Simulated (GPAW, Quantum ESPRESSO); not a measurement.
# Calculated records

## F K ELNES/XANES of KCoF3 (Pm-3m) from DFT

It takes space group Pm-3m (No. 221, cubic). The conventional cell has a = 4.071 Å, b = 4.071 Å, c = 4.071 Å, α = 90.00°, β = 90.00°, γ = 90.00°. Nearest to Co lie 6 F at 2.04 Å. Nearest to K lie 12 F at 2.88 Å. Nearest to F lie 2 Co at 2.04 Å and 4 K at 2.88 Å. Farther neighbours and most contacts between anions are not listed.

```
method                                               : X-ray absorption from dipole matrix elements to empty bands, plane-wave PAW LDA+U (and 1 further level or step)
program                                              : GPAW 26.7.0
settings of one run                                  : Hubbard u Co: 5 eV, absorber element F, edge K, core hole FCH, cutoff 500 eV, 4×4×4 k-mesh, smearing width 0.02 eV, collinear spin, charge keyword 0 e, hole distance 5.757 Å, k mesh spectrum 5×5×5, empty bands 93, core width tabulated 0.2089 eV, starting moments 3 -3 0 0 0 0 0 0 0 0 μB
cost                                                 : 5 runs, 20 min in all on 4 MPI ranks of Arm Neoverse V1, shared host (the runs of this entry)
notes                                                : The same cell was also set up in Quantum ESPRESSO; that part failed, was judged unsound or used a data set known to give false states; its runs are listed without their results. The holes are only 5.8 Å apart, so the shape is probably not converged with cell size; no larger cell was run here. The mesh is coarse (0.27 Å⁻¹ between points), so small maxima may be mesh ripples. The structure is a published determination, not relaxed.
absorber and edge                                    : F K, atom 5 of the ground-state input (counted from 1)
surroundings                                         : 2 Co at 2.04 Å (linear, site symmetry 4/mmm)
highest intensity below 16 eV                        : 4.8 eV above the zero, height 2.36
photon energy of the zero (spin-polarised hole, raw) : 679.6 eV (LDA puts this hole about 5 eV below PBE, itself good to a few eV)
```

The F K edge of atom 5, with 2 Co at 2.04 Å (linear, site symmetry 4/mmm), has its highest intensity of the first 16 eV at 4.8 eV above the zero, near 684 eV in photon energy (LDA puts this hole about 5 eV below PBE, itself good to a few eV), 2.4 times the mean level of the first 20 eV (Gaussian full width 0.9 eV up to 4 eV, rising linearly to 3.5 eV at 25 eV). With each curve scaled to its own mean, the area from −2 to 6 eV with the hole is 7.2 against 5.4, and the centre of weight from −1 to 20 eV moves by -0.3 eV: the hole pulls the absorber's empty states down.

[Logs are printed without paths, hosts, clocks, repeated set-up lines and the standing remarks that a program may print on its own settings, such as how far it seeks lower states.]

[Hosts, paths, dates, database ids (printed as entryN), source tags and the programs' standing remarks are cut or masked in the printed files.]

[Lists of maxima count a maximum above −3 eV only where it reaches 4 % of the highest in the window and stands out from its surroundings by 2 % of it (1.5 % where it reaches 55 %); shoulders and weaker maxima are passed over, and of the rest the first, up to two pre-edge ones and the few strongest are named.]

[This study's Quantum ESPRESSO runs used version 7.5.]
